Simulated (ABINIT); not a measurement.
## Si3N4 (Fd-3m): a self-consistent loop beyond G0W0, cycle by cycle

Wanted: G0W0 and self-consistent gaps of Si3N4 (Fd-3m), with the cost of the cycles.

Program: ABINIT 10.8.3. Level of theory: PBE and many-body steps on it, plane waves. Results are calculated unless marked as measured.

**Experimental background.**

- Gap 4.3 ± 0.25 eV: gap from soft X-ray absorption and emission edges; soft X-ray absorption and emission spectroscopy; powder (earlier literature measurement) (quoted in “Photoluminescence and electronic transitions in cubic silicon nitride”, 2016, pmc:4698759).

Most raw output is cut from this account.

### Step 1. The structure

Symmetry: Fd-3m, No. 227, cubic system. The conventional cell has a = 7.787 Å, b = 7.787 Å, c = 7.787 Å, α = 90.00°, β = 90.00°, γ = 90.00°. Nearest to Si lie 6 N at 1.89 Å. Nearest to Si lie 4 N at 1.79 Å. N has 4 Si at 1.79 to 1.89 Å nearest. Farther neighbours and most contacts between anions are not listed.

The cell and positions are those that the Materials Project relaxed with its own functionals (PBE, PBE+U or r2SCAN), kept fixed. This is not the form that Si3N4 usually takes at ambient conditions.

### Step 2. Empty states on the mesh, 4×4×4 mesh, 120 bands

This step: ABINIT 10.8.3; DFT, PBE, plane waves, norm-conserving pseudopotentials.

The sums over transitions need many empty states on a uniform mesh; this step solves for them.

File run.abi:

```
acell 3*1.0 Angstrom
rprim 
  -0.000000000000 3.893718000000 3.893718000000
  3.893718000000 0.000000000000 3.893718000000
  3.893718000000 3.893718000000 -0.000000000000
ntypat 2
znucl 14 7
natom 14
typat 1 1 1 1 1 1 2 2 2 2 2 2 2 2
xred 
  0.125000000000 0.125000000000 0.625000000000
  0.125000000000 0.625000000000 0.125000000000
  0.625000000000 0.125000000000 0.125000000000
  0.125000000000 0.125000000000 0.125000000000
  0.750000000000 0.750000000000 0.750000000000
  0.500000000000 0.500000000000 0.500000000000
  0.367563000000 0.367563000000 0.367563000000
  0.352689000000 0.882437000000 0.882437000000
  0.882437000000 0.882437000000 0.352689000000
  0.882437000000 0.352689000000 0.882437000000
  0.367563000000 0.367563000000 0.897311000000
  0.367563000000 0.897311000000 0.367563000000
  0.882437000000 0.882437000000 0.882437000000
  0.897311000000 0.367563000000 0.367563000000
pp_dirpath "pseudos"
pseudos "Si.upf, N.upf"
ecut 36
ngkpt 4 4 4
nshiftk 1
shiftk 0 0 0
kptopt 1
chksymbreak 0
iscf -2
irdden 1
istwfk *1
nband 120
nbdbuf 10
tolwfr 1e-09
nstep 60
prtvol 0
indata_prefix "in"
outdata_prefix "out"
tmpdata_prefix "tmp"
```

Command:

```sh
$ OMP_NUM_THREADS=1 mpirun -n 8 abinit run.abi > log
```

Elapsed: 44 s, on 8 MPI ranks of Intel Xeon Platinum 8488C (Sapphire Rapids), shared host; peak memory 0.92 GiB; 5.9 min of CPU time.

This step gave:

* gap: 3.398 eV
* k of the valence top: -0.25, 0.25, 0
* k of the conduction bottom: 0, 0, 0
* least direct gap: 3.407 eV
* k points computed: 8
* lowest point of the top converged band, above the valence top: 32.78 eV

On this mesh the gap is 3.398 eV.

The density comes from a self-consistent run that is not shown.

### Step 3. Screening, 4×4×4 mesh, 110 bands, screening to 106.1 eV

The RPA dielectric matrix is built and inverted for each q.

This step: RPA screening on PBE, plane waves, norm-conserving pseudopotentials.

run.abi, as its differences from that of step 2:

```diff
@@ -32,10 +32,11 @@
 chksymbreak 0
-iscf -2
-irdden 1
 istwfk *1
-nband 120
-nbdbuf 10
-tolwfr 1e-09
-nstep 60
-prtvol 0
+occopt 1
+irdwfk 1
+optdriver 3
+nband 110
+ecuteps 3.9
+inclvkb 2
+awtr 1
+symchi 1
 indata_prefix "in"
```

Elapsed: 2.2 min, on 8 MPI ranks; peak memory 4.7 GiB; 18 min of CPU time.

This step gave:

- ε∞ with local fields, on this mesh, along the program's q direction: 5.064
- the same without local fields: 5.394
- plasma frequency: 27.34 eV
- plane waves in the screening matrix: 283

Local fields lower ε∞ by 6 %.

### Step 4. G0W0

The self-energy is evaluated for the states that the input lists, and the levels follow from it, in one-shot runs by the linearised quasiparticle equation.

This step: G0W0 on PBE, plane waves, norm-conserving pseudopotentials.

run.abi, as its differences from that of step 3:

```diff
@@ -35,8 +35,17 @@
 irdwfk 1
-optdriver 3
+optdriver 4
 nband 110
+gwcalctyp 0
+ecutsigx 36
+symsigma 1
+nkptgw 2
+kptgw 
+  -0.2500000000 0.2500000000 0.0000000000
+  0.0000000000 0.0000000000 0.0000000000
+bdgw 
+  31 34
+  30 35
 ecuteps 3.9
-inclvkb 2
-awtr 1
-symchi 1
+irdscr 1
+ppmodel 1
 indata_prefix "in"
```

Elapsed: 18 s, on 8 MPI ranks; peak memory 3.2 GiB; 2.2 min of CPU time.

Numbers from this step:

```yaml
g0w0_gap_on_the_points_computed: 4.339 eV
starting_gap_on_the_mesh: 3.398 eV
k_of_the_valence_top: -0.25, 0.25, 0
k_of_the_conduction_bottom: 0, 0, 0
z_at_the_valence_top: 0.813
z_at_the_conduction_bottom: 0.844
least_direct_g0w0_gap_on_the_computed_points: 4.384 eV
```

The gap on the mesh goes from 3.40 eV to 4.34 eV, a correction of +0.94 eV.

### Step 5. evGW0, cycle 1

This step: evGW0 on PBE, plane waves, norm-conserving pseudopotentials.

run.abi, as its differences from that of step 4:

```diff
@@ -37,12 +37,24 @@
 nband 110
-gwcalctyp 0
+gwcalctyp 10
 ecutsigx 36
 symsigma 1
-nkptgw 2
+nkptgw 8
 kptgw 
+  0.0000000000 0.0000000000 0.0000000000
+  0.2500000000 0.0000000000 0.0000000000
+  0.5000000000 0.0000000000 0.0000000000
+  0.2500000000 0.2500000000 0.0000000000
+  0.5000000000 0.2500000000 0.0000000000
   -0.2500000000 0.2500000000 0.0000000000
-  0.0000000000 0.0000000000 0.0000000000
+  0.5000000000 0.5000000000 0.0000000000
+  -0.2500000000 0.5000000000 0.2500000000
 bdgw 
-  31 34
-  30 35
+  9 46
+  9 46
+  9 46
+  9 46
+  9 46
+  9 46
+  9 46
+  9 46
 ecuteps 3.9
```

Wall time 7.8 min (8 MPI ranks); peak memory 12 GiB; 62 min of CPU time.

Numbers from this step:

| Quantity | Value |
| --- | --- |
| quasiparticle gap on the mesh | 4.506 eV |
| gap of the density functional on the mesh | 3.398 eV |
| k of the valence top | -0.25, 0.25, 0 |
| k of the conduction bottom | 0, 0, 0 |
| Z at the valence top | 0.813 |
| Z at the conduction bottom | 0.844 |
| least direct quasiparticle gap on the computed points | 4.56 eV |

Against G0W0 in ABINIT (4×4×4 mesh, 110 bands, screening to 106.1 eV, Godby-Needs plasmon pole), the gap moves by +0.167 eV. This first cycle still uses the starting levels; it takes the full correction, at all points of the mesh, and its linearised value is 4.339 eV.

### Step 6. evGW0, cycle 2

The corrected levels of the last cycle go back in.

run.abi, as its differences from that of step 5:

```diff
@@ -62,2 +62,3 @@
 ppmodel 1
+irdqps 1
 indata_prefix "in"
```

It took 7.3 min on 8 MPI ranks; peak memory 12 GiB.

This step gave:

- quasiparticle gap on the mesh: 4.492 eV
- gap of the density functional on the mesh: 3.398 eV
- k of the valence top: -0.25, 0.25, 0
- k of the conduction bottom: 0, 0, 0
- least direct quasiparticle gap on the computed points: 4.540 eV

Against the cycle before, the gap moves by −0.014 eV.

### Step 7. evGW0, cycle 3

run.abi is that of step 6.

Run time: 7.3 min. Hardware: 8 MPI ranks; peak memory 12 GiB; 58 min of CPU time.

Numbers from this step:

```yaml
quasiparticle_gap_on_the_mesh: 4.483 eV
gap_of_the_density_functional_on_the_mesh: 3.398 eV
k_of_the_valence_top: -0.25, 0.25, 0
k_of_the_conduction_bottom: 0, 0, 0
least_direct_quasiparticle_gap_on_the_computed_points: 4.531 eV
```

Against the cycle before, the gap moves by −0.009 eV.

### Step 8. Screening, 4×4×4 mesh, 110 bands, screening to 106.1 eV

This step: RPA screening on PBE, plane waves, norm-conserving pseudopotentials.

run.abi, as its differences from that of step 7:

```diff
@@ -35,30 +35,13 @@
 irdwfk 1
-optdriver 4
+optdriver 3
 nband 110
+ecuteps 3.9
+inclvkb 2
+awtr 1
+symchi 1
 gwcalctyp 10
-ecutsigx 36
-symsigma 1
-nkptgw 8
-kptgw 
-  0.0000000000 0.0000000000 0.0000000000
-  0.2500000000 0.0000000000 0.0000000000
-  0.5000000000 0.0000000000 0.0000000000
-  0.2500000000 0.2500000000 0.0000000000
-  0.5000000000 0.2500000000 0.0000000000
-  -0.2500000000 0.2500000000 0.0000000000
-  0.5000000000 0.5000000000 0.0000000000
-  -0.2500000000 0.5000000000 0.2500000000
-bdgw 
-  9 46
-  9 46
-  9 46
-  9 46
-  9 46
-  9 46
-  9 46
-  9 46
-ecuteps 3.9
-irdscr 1
-ppmodel 1
-irdqps 1
+mbpt_sciss 1.315 eV
+nqptdm 1
+qptdm 
+  0 0 0
 indata_prefix "in"
```

Run time: 37 s. Hardware: 8 MPI ranks; peak memory 4.7 GiB.

Numbers from this step:

* ε∞ with local fields, on this mesh, along the program's q direction: 4.605
* the same without local fields: 4.877
* plasma frequency: 27.34 eV
* plane waves in the screening matrix: 283

This screening uses the functional's bands under a rigid shift, the mean opening of the cycle before.

### Step 9. Screening, 4×4×4 mesh, 110 bands, screening to 106.1 eV

This step: RPA screening on PBE from quasiparticle energies, plane waves, norm-conserving pseudopotentials.

run.abi, as its differences from that of step 8:

```diff
@@ -41,7 +41,13 @@
 symchi 1
+irdqps 1
 gwcalctyp 10
-mbpt_sciss 1.315 eV
-nqptdm 1
+nqptdm 7
 qptdm 
-  0 0 0
+  0.2500000000 0.0000000000 0.0000000000
+  0.5000000000 0.0000000000 0.0000000000
+  0.2500000000 0.2500000000 0.0000000000
+  0.5000000000 0.2500000000 0.0000000000
+  -0.2500000000 0.2500000000 0.0000000000
+  0.5000000000 0.5000000000 0.0000000000
+  -0.2500000000 0.5000000000 0.2500000000
 indata_prefix "in"
```

File mrgscr.stdin:

```
2
merged
q0_SCR
out_SCR
1
```

Command:

```sh
$ OMP_NUM_THREADS=1 mpirun -n 8 abinit run.abi > log; mrgscr < mrgscr.stdin
```

Run time: 73 s. Hardware: 8 MPI ranks; peak memory 3.9 GiB.

This step gave:

| Quantity | Value |
| --- | --- |
| plasma frequency | 27.34 eV |
| plane waves in the screening matrix | 283 |

This screening reads the quasiparticle levels of the cycle before.

### Step 10. evGW, cycle 1

This step: evGW on PBE, plane waves, norm-conserving pseudopotentials.

run.abi, as its differences from that of step 9:

```diff
@@ -35,12 +35,10 @@
 irdwfk 1
-optdriver 3
+optdriver 4
 nband 110
-ecuteps 3.9
-inclvkb 2
-awtr 1
-symchi 1
-irdqps 1
 gwcalctyp 10
-nqptdm 7
-qptdm 
+ecutsigx 36
+symsigma 1
+nkptgw 8
+kptgw 
+  0.0000000000 0.0000000000 0.0000000000
   0.2500000000 0.0000000000 0.0000000000
@@ -52,2 +50,15 @@
   -0.2500000000 0.5000000000 0.2500000000
+bdgw 
+  9 46
+  9 46
+  9 46
+  9 46
+  9 46
+  9 46
+  9 46
+  9 46
+ecuteps 3.9
+irdscr 1
+ppmodel 1
+irdqps 1
 indata_prefix "in"
```

Command:

```sh
$ OMP_NUM_THREADS=1 mpirun -n 8 abinit run.abi > log
```

Elapsed: 7 min, on 8 MPI ranks; peak memory 12 GiB.

Numbers from this step:

- quasiparticle gap on the mesh: 4.692 eV
- gap of the density functional on the mesh: 3.398 eV
- k of the valence top: -0.25, 0.25, 0
- k of the conduction bottom: 0, 0, 0
- least direct quasiparticle gap on the computed points: 4.740 eV

Against G0W0 in ABINIT (4×4×4 mesh, 110 bands, screening to 106.1 eV, Godby-Needs plasmon pole), the gap moves by +0.353 eV.

### Step 11. Screening, 4×4×4 mesh, 110 bands, screening to 106.1 eV

This step: RPA screening on PBE, plane waves, norm-conserving pseudopotentials.

run.abi, as its differences from that of step 10:

```diff
@@ -35,30 +35,13 @@
 irdwfk 1
-optdriver 4
+optdriver 3
 nband 110
+ecuteps 3.9
+inclvkb 2
+awtr 1
+symchi 1
 gwcalctyp 10
-ecutsigx 36
-symsigma 1
-nkptgw 8
-kptgw 
-  0.0000000000 0.0000000000 0.0000000000
-  0.2500000000 0.0000000000 0.0000000000
-  0.5000000000 0.0000000000 0.0000000000
-  0.2500000000 0.2500000000 0.0000000000
-  0.5000000000 0.2500000000 0.0000000000
-  -0.2500000000 0.2500000000 0.0000000000
-  0.5000000000 0.5000000000 0.0000000000
-  -0.2500000000 0.5000000000 0.2500000000
-bdgw 
-  9 46
-  9 46
-  9 46
-  9 46
-  9 46
-  9 46
-  9 46
-  9 46
-ecuteps 3.9
-irdscr 1
-ppmodel 1
-irdqps 1
+mbpt_sciss 1.543 eV
+nqptdm 1
+qptdm 
+  0 0 0
 indata_prefix "in"
```

It took 37 s on 8 MPI ranks; peak memory 4.8 GiB.

This step gave:

| Item | Value |
| --- | --- |
| ε∞ with local fields, on this mesh, along the program's q direction | 4.536 |
| the same without local fields | 4.800 |
| plasma frequency | 27.34 eV |
| plane waves in the screening matrix | 283 |

This screening uses the functional's bands under a rigid shift, the mean opening of the cycle before.

### Step 12. Screening, 4×4×4 mesh, 110 bands, screening to 106.1 eV

This step: RPA screening on PBE from quasiparticle energies, plane waves, norm-conserving pseudopotentials.

run.abi, as its differences from that of step 11:

```diff
@@ -41,7 +41,13 @@
 symchi 1
+irdqps 1
 gwcalctyp 10
-mbpt_sciss 1.543 eV
-nqptdm 1
+nqptdm 7
 qptdm 
-  0 0 0
+  0.2500000000 0.0000000000 0.0000000000
+  0.5000000000 0.0000000000 0.0000000000
+  0.2500000000 0.2500000000 0.0000000000
+  0.5000000000 0.2500000000 0.0000000000
+  -0.2500000000 0.2500000000 0.0000000000
+  0.5000000000 0.5000000000 0.0000000000
+  -0.2500000000 0.5000000000 0.2500000000
 indata_prefix "in"
```

mrgscr.stdin is that of step 9.

Command:

```sh
$ OMP_NUM_THREADS=1 mpirun -n 8 abinit run.abi > log; mrgscr < mrgscr.stdin
```

Wall time 76 s (8 MPI ranks); peak memory 3.9 GiB; 10 min of CPU time.

Numbers from this step:

* plasma frequency: 27.34 eV
* plane waves in the screening matrix: 283

This screening reads the quasiparticle levels of the cycle before.

### Step 13. evGW, cycle 2

This step: evGW on PBE, plane waves, norm-conserving pseudopotentials.

run.abi, as its differences from that of step 12:

```diff
@@ -35,12 +35,10 @@
 irdwfk 1
-optdriver 3
+optdriver 4
 nband 110
-ecuteps 3.9
-inclvkb 2
-awtr 1
-symchi 1
-irdqps 1
 gwcalctyp 10
-nqptdm 7
-qptdm 
+ecutsigx 36
+symsigma 1
+nkptgw 8
+kptgw 
+  0.0000000000 0.0000000000 0.0000000000
   0.2500000000 0.0000000000 0.0000000000
@@ -52,2 +50,15 @@
   -0.2500000000 0.5000000000 0.2500000000
+bdgw 
+  9 46
+  9 46
+  9 46
+  9 46
+  9 46
+  9 46
+  9 46
+  9 46
+ecuteps 3.9
+irdscr 1
+ppmodel 1
+irdqps 1
 indata_prefix "in"
```

Command:

```sh
$ OMP_NUM_THREADS=1 mpirun -n 8 abinit run.abi > log
```

It took 6.9 min on 8 MPI ranks; peak memory 12 GiB; 55 min of CPU time.

This step gave:

```yaml
quasiparticle_gap_on_the_mesh: 4.712 eV
gap_of_the_density_functional_on_the_mesh: 3.398 eV
k_of_the_valence_top: -0.25, 0.25, 0
k_of_the_conduction_bottom: 0, 0, 0
least_direct_quasiparticle_gap_on_the_computed_points: 4.76 eV
```

Against the cycle before, the gap moves by +0.020 eV.

### Step 14. Screening, 4×4×4 mesh, 110 bands, screening to 106.1 eV

This step: RPA screening on PBE, plane waves, norm-conserving pseudopotentials.

run.abi, as its differences from that of step 13:

```diff
@@ -35,30 +35,13 @@
 irdwfk 1
-optdriver 4
+optdriver 3
 nband 110
+ecuteps 3.9
+inclvkb 2
+awtr 1
+symchi 1
 gwcalctyp 10
-ecutsigx 36
-symsigma 1
-nkptgw 8
-kptgw 
-  0.0000000000 0.0000000000 0.0000000000
-  0.2500000000 0.0000000000 0.0000000000
-  0.5000000000 0.0000000000 0.0000000000
-  0.2500000000 0.2500000000 0.0000000000
-  0.5000000000 0.2500000000 0.0000000000
-  -0.2500000000 0.2500000000 0.0000000000
-  0.5000000000 0.5000000000 0.0000000000
-  -0.2500000000 0.5000000000 0.2500000000
-bdgw 
-  9 46
-  9 46
-  9 46
-  9 46
-  9 46
-  9 46
-  9 46
-  9 46
-ecuteps 3.9
-irdscr 1
-ppmodel 1
-irdqps 1
+mbpt_sciss 1.563 eV
+nqptdm 1
+qptdm 
+  0 0 0
 indata_prefix "in"
```

The job ended after 39 s (8 MPI ranks; peak memory 4.7 GiB).

Numbers from this step:

```yaml
eps_infinity_with_local_fields_on_this_mesh_along_the_program_s_q_direction: 4.530
the_same_without_local_fields: 4.794
plasma_frequency: 27.34 eV
plane_waves_in_the_screening_matrix: 283
```

This screening uses the functional's bands under a rigid shift, the mean opening of the cycle before.

### Step 15. Screening, 4×4×4 mesh, 110 bands, screening to 106.1 eV

This step: RPA screening on PBE from quasiparticle energies, plane waves, norm-conserving pseudopotentials.

run.abi, as its differences from that of step 14:

```diff
@@ -41,7 +41,13 @@
 symchi 1
+irdqps 1
 gwcalctyp 10
-mbpt_sciss 1.563 eV
-nqptdm 1
+nqptdm 7
 qptdm 
-  0 0 0
+  0.2500000000 0.0000000000 0.0000000000
+  0.5000000000 0.0000000000 0.0000000000
+  0.2500000000 0.2500000000 0.0000000000
+  0.5000000000 0.2500000000 0.0000000000
+  -0.2500000000 0.2500000000 0.0000000000
+  0.5000000000 0.5000000000 0.0000000000
+  -0.2500000000 0.5000000000 0.2500000000
 indata_prefix "in"
```

mrgscr.stdin is that of step 12.

Command:

```sh
$ OMP_NUM_THREADS=1 mpirun -n 8 abinit run.abi > log; mrgscr < mrgscr.stdin
```

The job ended after 76 s (8 MPI ranks; peak memory 3.9 GiB).

This step gave:

* plasma frequency: 27.34 eV
* plane waves in the screening matrix: 283

This screening reads the quasiparticle levels of the cycle before.

### Step 16. evGW, cycle 3

This step: evGW on PBE, plane waves, norm-conserving pseudopotentials.

run.abi, as its differences from that of step 15:

```diff
@@ -35,12 +35,10 @@
 irdwfk 1
-optdriver 3
+optdriver 4
 nband 110
-ecuteps 3.9
-inclvkb 2
-awtr 1
-symchi 1
-irdqps 1
 gwcalctyp 10
-nqptdm 7
-qptdm 
+ecutsigx 36
+symsigma 1
+nkptgw 8
+kptgw 
+  0.0000000000 0.0000000000 0.0000000000
   0.2500000000 0.0000000000 0.0000000000
@@ -52,2 +50,15 @@
   -0.2500000000 0.5000000000 0.2500000000
+bdgw 
+  9 46
+  9 46
+  9 46
+  9 46
+  9 46
+  9 46
+  9 46
+  9 46
+ecuteps 3.9
+irdscr 1
+ppmodel 1
+irdqps 1
 indata_prefix "in"
```

Command:

```sh
$ OMP_NUM_THREADS=1 mpirun -n 8 abinit run.abi > log
```

It took 6.7 min on 8 MPI ranks; peak memory 12 GiB; 54 min of CPU time.

This step gave:

```yaml
quasiparticle_gap_on_the_mesh: 4.713 eV
gap_of_the_density_functional_on_the_mesh: 3.398 eV
k_of_the_valence_top: -0.25, 0.25, 0
k_of_the_conduction_bottom: 0, 0, 0
least_direct_quasiparticle_gap_on_the_computed_points: 4.76 eV
```

Against the cycle before, the gap moves by +0.001 eV.

### Step 17. Side by side

Times are wall times on 8 MPI ranks of Intel Xeon Platinum 8488C (Sapphire Rapids), shared host, good to a factor of about two. A run's time includes the screening step that it read.

| run | mesh | bands | screening cutoff (eV) | DFT gap (eV) | gap on the mesh (eV) | direct (eV) | ε∞ used | time |
| --- | --- | --- | --- | --- | --- | --- | --- | --- |
| G0W0 | 4×4×4 | 110 | 106.1 | 3.398 | 4.339 | 4.384 | 5.06 | 2.5 min |
| evGW0, cycle 1 | 4×4×4 | 110 | 106.1 | 3.398 | 4.506 | 4.560 | 5.06 | 10 min |
| evGW0, cycle 2 | 4×4×4 | 110 | 106.1 | 3.398 | 4.492 | 4.540 | 5.06 | 9.5 min |
| evGW0, cycle 3 | 4×4×4 | 110 | 106.1 | 3.398 | 4.483 | 4.531 | 5.06 | 9.5 min |
| evGW, cycle 1 | 4×4×4 | 110 | 106.1 | 3.398 | 4.692 | 4.740 | 4.60 | 8.8 min |
| evGW, cycle 2 | 4×4×4 | 110 | 106.1 | 3.398 | 4.712 | 4.760 | 4.54 | 8.8 min |
| evGW, cycle 3 | 4×4×4 | 110 | 106.1 | 3.398 | 4.713 | 4.760 | 4.53 | 8.7 min |

### Step 18. What came out

```json
{"G0W0": "4.339 eV", "evGW0, cycle 1": "4.506 eV", "evGW0, cycle 2": "4.492 eV", "evGW0, cycle 3": "4.483 eV", "evGW, cycle 1": "4.692 eV", "evGW, cycle 2": "4.712 eV", "evGW, cycle 3": "4.713 eV", "known limits": "not at the basis limit"}
```

Only the bands that the input lists are updated; the others, empty or deep, keep the functional's energies or take a rigid shift. The evGW loop starts from the last levels of evGW0, so its cycles and time come on top of those. evGW0 ends at 4.48 eV, +0.14 eV from G0W0, after 3 cycles that took 22 min beside the first screening; the last moved the gap by 0.009 eV. evGW ends at 4.71 eV, +0.37 eV from G0W0, after 3 cycles that took 26 min beside the first screening; the last moved the gap by 0.001 eV. Against experiment, by evGW, cycle 3: the gap of 4.71 eV lies +0.41 eV from the measured 4.3 ± 0.25 eV (electronic, quoted 2016). These are gaps on the mesh, at modest bands and cutoff. The calculation has static nuclei and no excitons; a measured gap holds zero-point and thermal motion, which mostly lowers it. Bands and cutoff are finite, so the gap is not at the basis limit. The miss can reach some tenths of an eV and take either sign; the mesh is an error of its own. In the updated screening the q = 0 part is built from Kohn-Sham bands under a rigid shift, the other q from the quasiparticle levels.

[Paths, hosts, dates, memory and timing lines, banners, echoed tables and standing remarks are left out of the program output.]

[Logs are printed without paths, hosts, clocks, repeated set-up lines and the standing remarks that a program may print on its own settings, such as how far it seeks lower states.]

[Runs of the session that timed out or met a known fault of the program may be left out.]

[Hosts, paths, dates, database ids (printed as entryN), source tags and the programs' standing remarks are cut or masked in the printed files.]

[G0W0 gaps are taken among the corrected bands and points alone; a level outside them can change the order at an edge.]

[Where the unnamed code stands beside ABINIT at settings called matched, ABINIT's density can come from a denser mesh and the files from another edition; pairs whose starting gaps differed by over 0.03 eV were left out, so agreement reads better than it is.]
